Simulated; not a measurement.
# How many bands does the GW gap of Cs2SnBr6 (Fm-3m) need?, part 2 of 2

How do accuracy and time trade against each other in G0W0 on Cs2SnBr6 (Fm-3m)?

G0W0 on LDA, plane waves, PAW. Known limits of the many-body steps: not at the basis limit; no spin-orbit coupling; coarse k mesh.

So far. Step 4 (946 empty bands, screening to 120 eV): Against the run with 2×2×2 mesh, 440 empty bands, screening to 72 eV, the gap moves by +0.05 eV.

## Step 5: Changing the frequency model: 2×2×2 mesh, 440 empty bands, screening to 72 eV, plasmon pole

A plasmon pole stands in for the full frequency dependence of the screening; this run shows what that costs in accuracy. Bands and cutoff differ from the step before, so it is read against an earlier run that matches them.

input.yaml reads:

```yaml
crystal:
  lattice:
    - [0.0, 5.41325, 5.41325]
    - [5.41325, 0.0, 5.41325]
    - [5.41325, 5.41325, 0.0]
  atoms:
    - { symbol: Cs, position: [0.75, 0.75, 0.75] }
    - { symbol: Cs, position: [0.25, 0.25, 0.25] }
    - { symbol: Sn, position: [0.0, 0.0, 0.0] }
    - { symbol: Br, position: [0.2414846498, 0.2414846498, 0.7585153502] }
    - { symbol: Br, position: [0.7585153502, 0.7585153502, 0.2414846498] }
    - { symbol: Br, position: [0.7585153502, 0.2414846498, 0.2414846498] }
    - { symbol: Br, position: [0.2414846498, 0.7585153502, 0.2414846498] }
    - { symbol: Br, position: [0.2414846498, 0.7585153502, 0.7585153502] }
    - { symbol: Br, position: [0.7585153502, 0.2414846498, 0.7585153502] }
kpoints:
  mp_grid: { grid: [2, 2, 2] }
hamiltonian:
  xc: lda
scf:
  occupations: { method: fixed }
gw:
  n_empty_bands: 440
  ecut_chi: 72
  qp_bands: [v3, c3]
  qp_kpoints: band_edges
  screening: { model: godby_needs }
```

The run is started by

```
dft run input.yaml --threads 24 --pin off --max-ram 82944MiB --backend cuda --events-out ev --progress --plain --runs-dir out --devices 1 --max-vram 78GiB
```

Numbers of over 12 decimals in the logs are rounded to 6 here.

What it wrote:

```text
GPUs: using 1 of 1 available (devices: 1).
[...]
GPU FFT provider: cuFFT
GPU libraries: cuBLAS 13.8.1, cuFFT 12.4.0, cuSOLVER 12.3.2
[...]
Crystal: 9 atoms, lattice volume = 317.252 Å³
Basis set: ecut = 420 eV, 6183 PW (Γ)
Bands: 46, of which v1, the nominal top of the filled ones, is band 37 counted from 1 (36 counted from 0)
Symmetry: 48 space group operations
[...]
k-points: 3 of 8
[...]
1    36      2.3982   -19.8460     2.6574   -16.4087  0.7886     1.6127     1.6184  root
[...]
2    37      2.6283   -20.0037     2.7515   -16.4289  0.7896     1.7995     1.8050  root
     2    38      5.0860   -12.8599    -2.8771   -17.1032  0.8013     6.4553     6.4522  root
     2    39      8.5197    -8.5580    -3.9791   -13.8409  0.8008     9.8420     9.8235  root
     2    40      8.5197    -8.5580    -3.9791   -13.8409  0.8008     9.8420     9.8235  root
[key lines of the parts left out:]
SCF converged after 7 iterations
Free energy (F): -33063.493923 eV
Fermi energy:    2.652272 eV
```

Run time: 2.6 s. Hardware: 1 × NVIDIA GB200 (shared by 2 runs) with 24 threads of Arm Neoverse V2, shared host; peak memory 1.5 GiB.

Numbers from this step:

```yaml
bands_summed: 477
plasmon_pole_fit_frequency: 17.93 eV
rpa_eps_infinity_on_this_mesh_eigenvalues: 4.117, 4.117, 4.117
plane_waves_in_the_screening_matrix: 459
g0w0_gap_on_the_mesh: 3.169 eV
k_of_the_valence_top: 0, 0, 0
k_of_the_conduction_bottom: 0, 0, 0
starting_gap_on_the_mesh: 1.197 eV
least_direct_g0w0_gap_on_the_computed_points: 3.169 eV
```

Against the run with 2×2×2 mesh, 440 empty bands, screening to 72 eV, the gap moves by +0.17 eV.

## Step 6: Changing the files: 2×2×2 mesh, 440 empty bands, screening to 72 eV, hard PAW files

Other atomic data (hard PAW) test the pseudisation: the cutoff goes from 420 to 680 eV and the valence electrons from 74 to 142, which opens shells that were frozen.

Edit input.yaml of step 5 so:

```diff
@@ -19,2 +19,3 @@
   xc: lda
+  pseudopotentials: { kind: paw, source: dft }
 scf:
@@ -26,2 +27,2 @@
   qp_kpoints: band_edges
-  screening: { model: godby_needs }
+  screening: { model: contour_deformation }
```

What it wrote:

```text
GPUs: using 1 of 1 available (devices: 1).
[...]
Crystal: 9 atoms, lattice volume = 317.252 Å³
Basis set: ecut = 680 eV, 12675 PW (Γ)
Bands: 86, of which v1, the nominal top of the filled ones, is band 71 counted from 1 (70 counted from 0)
Symmetry: 48 space group operations
[...]
k-points: 3 of 8
[...]
2    70      3.5059   -19.3744     2.7759   -15.8018  0.7455     2.6763     2.7092  root
     2    71      4.1486   -20.0106     2.7691   -16.4371  0.7532     3.3133     3.3443  root
     2    72      6.6028   -12.8628    -3.1089   -17.1149  0.7757     7.8642     7.7460  root ?
     2    73     10.0383    -8.5461    -4.1548   -13.8335  0.7801    11.2919    11.1709  root ?
     2    74     10.0383    -8.5461    -4.1548   -13.8335  0.7801    11.2919    11.1709  root ?
[key lines of the parts left out:]
SCF converged after 9 iterations
Free energy (F): -56928.371281 eV
Fermi energy:    4.172634 eV
```

It took 3.8 s on 1 × NVIDIA GB200 (shared by 2 runs) with 24 threads; peak memory 1.7 GiB; 9.5 s of CPU time.

Numbers from this step:

- bands summed: 511
- RPA ε∞ on this mesh (eigenvalues): 4.117, 4.117, 4.117
- plane waves in the screening matrix: 459
- G0W0 gap on the mesh: 3.011 eV
- k of the valence top: 0, 0, 0
- k of the conduction bottom: 0, 0, 0
- starting gap on the mesh: 1.195 eV
- least direct G0W0 gap on the computed points: 3.011 eV

Against the run with 2×2×2 mesh, 440 empty bands, screening to 72 eV, the gap moves by +0.010 eV.

## Step 7: Side by side

Times are wall times on 1 × NVIDIA GB200 (shared by 2 runs) with 24 threads of Arm Neoverse V2, shared host, good to a factor of about two.

| mesh | files | frequency | bands summed | cutoff (eV) | start (eV) | G0W0 (eV) | time | host memory (GiB) |
| --- | --- | --- | --- | --- | --- | --- | --- | --- |
| 2×2×2 | default PAW | contour deformation | 192 | 36 | 1.197 | 3.097 | 2.3 s | 1.3 |
| 2×2×2 | default PAW | contour deformation | 477 | 72 | 1.197 | 3.001 | 2.3 s | 1.5 |
| 2×2×2 | default PAW | contour deformation | 983 | 120 | 1.197 | 3.052 | 3.9 s | 2.0 |
| 2×2×2 | default PAW | plasmon pole | 477 | 72 | 1.197 | 3.169 | 2.6 s | 1.5 |
| 2×2×2 | hard PAW | contour deformation | 511 | 72 | 1.195 | 3.011 | 3.8 s | 1.7 |

The parts of the quasiparticle energy at the two band edges (eV; QP = start + Σx + Σc − Vxc):

| run | edge | start | Σx | Σc | Vxc | Z | QP |
| --- | --- | --- | --- | --- | --- | --- | --- |
| 192 bands | valence top | 2.65 | -20.08 | 3.10 | -16.50 | 0.76 | 2.17 |
| 192 bands | conduction bottom | 3.85 | -11.06 | -2.43 | -14.90 | 0.79 | 5.26 |
| 477 bands | valence top | 2.65 | -20.08 | 2.78 | -16.50 | 0.75 | 1.85 |
| 477 bands | conduction bottom | 3.85 | -11.06 | -2.84 | -14.90 | 0.78 | 4.85 |
| 983 bands | valence top | 2.65 | -20.08 | 2.54 | -16.50 | 0.75 | 1.61 |
| 983 bands | conduction bottom | 3.85 | -11.06 | -3.03 | -14.90 | 0.78 | 4.66 |

## Step 8: What came out

| Property | Result |
| --- | --- |
| 192 bands, 36 eV | 3.097 eV |
| 477 bands, 72 eV | 3.001 eV |
| 983 bands, 120 eV | 3.052 eV |
| mesh and start | 2×2×2, LDA |

From 192 to 983 bands the gap moves by −0.05 eV. Σc changes by −0.56 eV at the valence top and −0.61 eV at the conduction bottom, so the levels themselves move more than the gap between them. The gap turns back along the series, so no limit is drawn from it. The plasmon-pole model gives +0.17 eV against contour deformation, 9 % of the correction, and saved no time in this program. Hard PAW files move the gap by +0.01 eV at equal bands and cutoff, −0.002 eV of it in the start. The 2×2×2 mesh is coarse for this cell (its supercell is 15 Å along the shortest edge). The RPA ε∞ on it, from the LDA start, is 4.10; such meshes misread the long-range screening, most where the gap is narrow. The many-body steps are scalar-relativistic: spin-orbit coupling is not in them.

[Paths, hosts, dates, memory and timing lines, banners, echoed tables and standing remarks are left out of the program output.]

[Logs are printed without paths, hosts, clocks, repeated set-up lines and the standing remarks that a program may print on its own settings, such as how far it seeks lower states.]

[Runs of the session that timed out or met a known fault of the program may be left out.]

[Cells called generated may have been cut or substituted from an entry of the Crystallography Open Database or the Materials Project.]

[Hosts, paths, dates, database ids (printed as entryN), source tags and the programs' standing remarks are cut or masked in the printed files.]
